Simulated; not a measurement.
# Charge state 0 of O_i (6-fold void) in HfO2 (P2_1/c)

Aim: the structure, spin and electronic states of O_i (6-fold void) in HfO2 (P2_1/c) with charge 0. The model is a cell of 96 host atoms with 1 O put in.

Program: an electronic-structure code. Level of theory: plane-wave PAW DFT, r2SCAN; relaxation and single points of a defect supercell. Results are calculated unless marked as measured.

**1. The structure**

The cell holds 97 atoms: 32 Hf and 65 O. Its edges and angles: a = 10.229 Å, b = 10.363 Å, c = 10.593 Å, α = 90.0°, β = 99.5°, γ = 90.0°. It derives from HfO2 (space group P2_1/c). Nearest the centre at fractional (0.460, 0.238, 0.001): O97 at 0.00 Å, O57 at 1.99 Å, Hf3 at 1.99 Å, O10 at 2.02 Å, O72 at 2.02 Å, O23 at 2.09 Å, O7 at 2.22 Å, Hf61 at 2.59 Å.

The host's dielectric constants go in as inputs: principal values (4.68, 5.06, 5.10) for the electrons alone, principal values (15.30, 19.46, 21.76) with the ions, computed on the host (DFPT, PBEsol, on the r2SCAN cell), and a cell off the functional's own equilibrium shifts the ionic part.

The cell's shortest repeat is 10.2 Å.

Spin is on, and the cell's moment is fixed at 2 μB.

**2. Relaxing the atoms, r2SCAN**

Each atom starts 0.05 Å or so off its site in a random direction. Forces are taken at one point at (¼, ¼, ¼). The moment is locked at 2 μB to get this spin state; other moments, where tried, are runs of their own.

q0_M2.relax/input.yaml reads:

```yaml
crystal:
  lattice:
    - [5.11472524, 0.0, 0.00439096]
    - [0.0, 5.18131434, 0.0]
    - [-0.8752188, 0.0, 5.22383757]
  atoms:
    - { symbol: Hf, position: [0.27617734, 0.45817284, 0.70826142] }
    - { symbol: Hf, position: [0.72382266, 0.95817284, 0.79173858] }
    - { symbol: Hf, position: [0.72382266, 0.54182716, 0.29173858] }
    - { symbol: Hf, position: [0.27617734, 0.04182716, 0.20826142] }
    - { symbol: O, position: [0.44799697, 0.74237157, 0.97842192] }
    - { symbol: O, position: [0.55200303, 0.24237157, 0.52157808] }
    - { symbol: O, position: [0.55200303, 0.25762843, 0.02157808] }
    - { symbol: O, position: [0.44799697, 0.75762843, 0.47842192] }
    - { symbol: O, position: [0.06994267, 0.33347536, 0.34426322] }
    - { symbol: O, position: [0.93005733, 0.83347536, 0.15573678] }
    - { symbol: O, position: [0.93005733, 0.66652464, 0.65573678] }
    - { symbol: O, position: [0.06994267, 0.16652464, 0.84426322] }
  supercell: [2, 2, 2]
  defects:
    - { interstitial: { symbol: O, position: [0.460359, 0.238119, 0.001468] } }
basis:
  ecutwfc: 500
  xc_grid: 2
hamiltonian:
  xc: r2scan
  pseudopotentials: { kind: paw, paw: { folder: soft_1 } }
kpoints:
  mp_grid: { grid: [1, 1, 1], shift: [0.25, 0.25, 0.25] }
magnetization:
  spin_polarized: true
  initial_magnetization: 2
  spin_locking: { lock_magnetization: hard }
scf:
  occupations: { method: fixed }
  max_iter: 60
output:
  forces: true
  charged_corrections:
    epsilon: [[5.04, 0.0, 0.14], [0.0, 5.06, 0.0], [0.14, 0.0, 4.74]]
    static_epsilon: [[21.35, 0.0, 1.58], [0.0, 19.46, 0.0], [1.58, 0.0, 15.71]]
relax:
  f_tol: 0.02
  max_steps: 80
  random_displacement: { amplitude: 0.05, seed: 2868 }
checkpoint:
  write: "../q0_M2.relax.run"
  compress: false
  write_wavefunctions: true
  write_every: 100000
```

Command:

```console
$ dft run input.yaml --threads 32 --pin off --max-ram 56524MiB --backend cuda --events-out ev --progress --plain --runs-dir out --max-vram 78GiB
```

The program printed:

```text
Warning: This run holds its total moment fixed (magnetization.spin_locking.lock_magnetization: hard) and mixes its density by anderson or broyden (scf.mixing.algorithm, typed or taken by auto). Slabs  [...]
Engine: dft, aarch64-unknown-linux-gnu
[...]
Pseudopotential: Hf, paw, valence charge 26, recommended cutoff 500 eV (meta_gga), soft_1/Hf.paw
Pseudopotential: O, paw, valence charge 6, recommended cutoff 500 eV (meta_gga), soft_1/O.paw
Functional definition: r2SCAN
[...]
Crystal: 97 atoms, lattice volume = 1107.655 Å³
Basis set: ecut = 500 eV, 28081 PW (Γ), exchange–correlation on 150×160×160 points (8 copies of the dense FFT grid, shifted against one another)
Bands: 735, of which v1, the nominal top of the filled ones, is band 611 counted from 1 (610 counted from 0)
[...]
spin=Collinear: Resta preconditioning applied to the charge; magnetization (m = ρ↑ − ρ↓) channel mixes plain (no charge-response kernel on spin).
SCF iter   2: F=—  HF=-540631.027274 eV  |F-HF|=—  |Δ(HF+E_count)|=    1.23e1  Δρ=3.68e-2 (↑3.68e-2 ↓3.26e-2)  dr2=3.80e1  dr2_τ=9.59e-1  dr2_m=1.33e0  M=2.000 μB ∫|m|=2.282 μB  β_m=1.20  ethr=3.10e-3 [...]
[...]
SCF iter  15: F=-540628.737062 eV  HF=-540628.737059 eV  |F-HF|=3.38e-6  |Δ(HF+E_count)|=   1.02e-5  Δρ=7.64e-6 (↑7.64e-6 ↓7.64e-6)  dr2=1.27e-6  dr2_τ=3.67e-8  dr2_m=5.77e-9  M=2.000 μB ∫|m|=2.215 μB [...]
SCF 1 converged in 15 iterations: F = -540628.737062 eV  dr2 = 1.27e-6
[...]
relax step   1: F+E_penalty+E_count = -540628.73706239 eV  Δ(F+E_penalty+E_count) = +0.000e0 eV  max|allowed force component| = 3.155e0 eV/Å  Δτ_max = 0.0000 Å  (15 SCF iters, dr2 threshold 1.00e-5 eV [...]
[...]
relax step   6: F+E_penalty+E_count = -540632.47349425 eV  Δ(F+E_penalty+E_count) = -1.154e-3 eV  max|allowed force component| = 1.106e-2 eV/Å  Δτ_max = 0.0067 Å  (9 SCF iters, accepted)
[...]
SCF converged after 2 iterations
[...]
```

The job ended after 16 s (1 × NVIDIA GB200 with 32 threads of Arm Neoverse V2, shared host; peak memory 4.2 GiB; 47 s of CPU time).

Step by step:

```
step  energy less that of the first step (eV)  largest force component (eV/Å)
   1                                   0.0000                          3.1551
   2                                  -2.9356                          1.4833
   3                                  -3.6553                          0.5011
   4                                  -3.6859                          0.3740
   5                                  -3.7353                          0.0417
   6                                  -3.7364                          0.0111
```

The atoms that moved most (Å, from the sites as typed, ahead of the random displacement, the mean shift of all atoms taken out):

```
atom      dx      dy      dz  length
 O97   0.400   0.126  -0.019   0.420
 O10  -0.093   0.193   0.122   0.247
 O72   0.085  -0.194  -0.121   0.244
 O57  -0.067  -0.173   0.135   0.230
 O23   0.061   0.173  -0.137   0.229
 O47  -0.039  -0.059   0.006   0.071
  O7  -0.053  -0.045  -0.002   0.070
 O81   0.031   0.056  -0.006   0.065
```

The largest force component ends at 0.0111 eV/Å, within the tolerance of 0.02 eV/Å. The energy fell by 3.74 eV, counted from the randomly displaced start.

Neighbours of O97 at the end:

```
atom  distance (Å)
 O23         2.191
 O57         2.198
 O10         2.213
 Hf3         2.216
 O72         2.216
Hf61         2.217
  O7         2.694
 O65         2.696
```

**3. Levels and charges at this geometry**

Defect states can disperse in a cell of this size, so the energy is taken again at a 2×2×2 shifted mesh, on the relaxed structure. This run also reports how far each state near the gap is spread, and the spin density at the nuclei.

The sampling is now a 2×2×2 shifted mesh.

q0_M2.point/input.yaml reads:

```yaml
crystal:
  checkpoint: "../q0_M2.relax.run"
  host: checkpoint
basis:
  ecutwfc: 500
  xc_grid: 2
hamiltonian:
  xc: r2scan
  pseudopotentials: { kind: paw, paw: { folder: soft_1 } }
kpoints:
  mp_grid: { grid: [2, 2, 2], shift: [0.5, 0.5, 0.5] }
magnetization:
  spin_polarized: true
  initial_magnetization: 2
  spin_locking: { lock_magnetization: hard }
scf:
  occupations: { method: fermi_dirac, width: 0.01 }
  max_iter: 60
output:
  forces: true
  eigenvalues: true
  charged_corrections:
    epsilon: [[5.04, 0.0, 0.14], [0.0, 5.06, 0.0], [0.14, 0.0, 4.74]]
    static_epsilon: [[21.35, 0.0, 1.58], [0.0, 19.46, 0.0], [1.58, 0.0, 15.71]]
    defect_position: [0.460359, 0.238119, 0.001468]
  eigenstates: { localisation: true }
  populations: true
  efg: {}
  band_densities: [{ bands: [v1, v1] }, { bands: [c1, c1] }]
  write_density: true
  write_potential: true
  volumetric_format: npy
checkpoint:
  read: "../q0_M2.relax.run"
  write: "../q0_M2.point.run"
  compress: false
  write_wavefunctions: false
  write_every: 100000
```

The program printed:

```text
[...]
crystal.checkpoint: the structure is that of <dir>, a `relax` run, at its step 6: its result, under r2scan at a charge of 0 e; 97 atoms read, 0 with a starting moment; crystal.structure_sha256 for thi [...]
Hf: output.efg is read without spin–orbit coupling, which moves field gradients at and beside such atoms by some per cent and up to a factor of two; PAW files take it under magnetization.noncollinear  [...]
[...]
Crystal: 97 atoms, lattice volume = 1107.655 Å³
Basis set: ecut = 500 eV, 28081 PW (Γ), exchange–correlation on 150×160×160 points (8 copies of the dense FFT grid, shifted against one another)
[...]
k-points: 4 of 8 (time reversal used)
[...]
SCF iter   1: F=—  HF=-540632.455980 eV  |F-HF|=—  |Δ(HF+E_count)|=         —  Δρ=3.04e-5 (↑1.79e-5 ↓3.04e-5)  dr2=1.21e-5  dr2_τ=2.58e-7  dr2_m=1.79e-6  M=2.000 μB ∫|m|=2.316 μB  β_m=1.20  ethr=2.62e [...]
[...]
SCF 1 converged in 5 iterations: F = -540632.462562 eV  dr2 = 4.87e-8
[...]
SCF converged after 5 iterations
[...]
--- Löwdin populations: 97 sites ---
[...]
spilling = 0.002689 (of n_electrons = 1222.000000)
--- Band densities, each state counted as filled ---
[...]
```

Elapsed: 17 s, on 1 × NVIDIA GB200 with 32 threads; peak memory 5.4 GiB.

Under r2SCAN at a 2×2×2 shifted mesh the largest force component on this structure is 0.01 eV/Å.

From eigenstates.tsv, first k-point; energies on the run's zero. The participation number counts the atoms that a state is spread over, of 97; bands count from 0.

```
spin  band  energy (eV)  occupation  participation  largest share on  share
down   604       12.226        1.00           45.8               O82   0.04
down   605       12.266        1.00           44.6               O72   0.05
down   606       12.324        1.00           53.3               O24   0.04
down   607       12.367        1.00           34.3               O72   0.06
down   608       12.551        1.00           37.8               O24   0.04
down   609       12.591        1.00           40.4               O72   0.03
down   610       14.365        0.00            3.6               O97   0.49
down   611       14.898        0.00            2.9               O97   0.56
down   612       17.460        0.00           64.4              Hf40   0.03
down   613       17.549        0.00           64.9              Hf37   0.03
down   614       17.686        0.00           68.8              Hf16   0.03
  up   606       12.297        1.00           58.2               O34   0.03
  up   607       12.306        1.00           34.5               O24   0.05
  up   608       12.388        1.00           22.7               O97   0.07
  up   609       12.529        1.00           12.6               O23   0.15
  up   610       12.579        1.00           25.6               O24   0.06
  up   611       12.687        1.00            9.3               O10   0.18
  up   612       17.457        0.00           64.9              Hf40   0.03
  up   613       17.544        0.00           65.1              Hf37   0.03
  up   614       17.685        0.00           68.9              Hf16   0.03
  up   615       17.800        0.00           58.4              Hf73   0.04
  up   616       17.819        0.00           63.3              Hf49   0.04
```

Under r2SCAN at the first k-point of a 2×2×2 shifted mesh, the highest filled state is spin up, spread over 9 of 97 atoms, and the lowest empty one, 1.68 eV above it, is spin down, spread over 4 of 97 atoms.

The largest moments in the atoms' spheres: O97 1.14, O10 0.21, O72 0.21, O23 0.20, O57 0.19, O22 0.01 μB.

Contact couplings A = (2/3) μ0 ge μB gN μN ρs / (2S h), for each element's most abundant magnetic isotope:

```
atom  isotope  distance from the centre (Å)  contact spin density (e/Å³)  A (MHz)
 O97      17O                          0.42                         1.15    -51.6
 O23      17O                          2.31                        0.506    -22.7
 O57      17O                          2.16                        0.492    -22.1
 O10      17O                          2.25                        0.414    -18.6
 O72      17O                          2.26                        0.408    -18.3
Hf61    177Hf                          2.53                        -1.10    -14.8
 Hf3    177Hf                          1.95                        -1.10    -14.8
Hf14    177Hf                          2.91                       -0.361     -4.9
Hf52    177Hf                          3.03                       -0.351     -4.7
Hf76    177Hf                          3.56                       -0.238     -3.2
```

From the caveats of place-levels on the r2SCAN run of this state at a 2×2×2 shifted mesh, each cut to its opening words:

- charge 0 (2 μB): flagged: stability check not made

**4. Results**

```
charge                                                                 : 0
total moment                                                           : 2.00 μB, locked in the input
energy over the lowest state of this charge, uncorrected               : 0.90 eV
energy gained in the first finished relaxation of this state as set up : 3.74 eV, from the start as set up
largest displacement from the places given at the start                : 0.42 Å
neighbours of O97                                                      : O 2.19, O 2.20, O 2.21, Hf 2.22, O 2.22, Hf 2.22 Å
highest filled state at the first k-point                              : spin up, spread over 9 of 97 atoms
lowest empty state at the first k-point                                : 1.68 eV above it, spin down, spread over 4 of 97 atoms
largest moment in an atom's sphere                                     : 1.14 μB on O97
largest contact hyperfine coupling                                     : -52 MHz (17O, O97)
```

At charge 0 the cell relaxes by 3.74 eV from its start (a figure that depends in part on that start) in its first finished relaxation; after the last one (r2SCAN) atoms stand up to 0.42 Å from the places given at the start; at the first k-point the highest filled state is spread over 9 of 97 atoms and the lowest empty one lies 1.68 eV above it. place-levels (r2SCAN) holds charge 0 at 0 μB (lowest) and 2 μB (0.90 eV over the lowest), and puts (+1/0) at 0.36 eV and (0/−1) at 1.93 eV (no change of the lowest state) above the valence top, with a gap of 4.60 eV. Another run of this charge, with another spin or start, lies 0.90 eV lower under r2SCAN at a 2×2×2 shifted mesh, so this is not the ground state. The energy fell by 3.736 eV from the randomly displaced start; against the sites as typed, O97 ends farthest off, by 0.42 Å, once the mean shift is taken out. Keep in mind: r2SCAN makes the gap too small and tends to spread out bound carriers; spin–orbit coupling, which can matter with heavy atoms, is left out.

[Logs are printed without paths, hosts, clocks, repeated set-up lines and the standing remarks that a program may print on its own settings, such as how far it seeks lower states.]

[Hosts, paths, dates, database ids (printed as entryN), source tags and the programs' standing remarks are cut or masked in the printed files.]

[A defect's name tells the site on which it was built; relaxed atoms can leave that site.]

[For some hosts the program warned that the k-mesh of the response run may be too coarse for force constants and the static dielectric constant; such warnings are not shown here.]
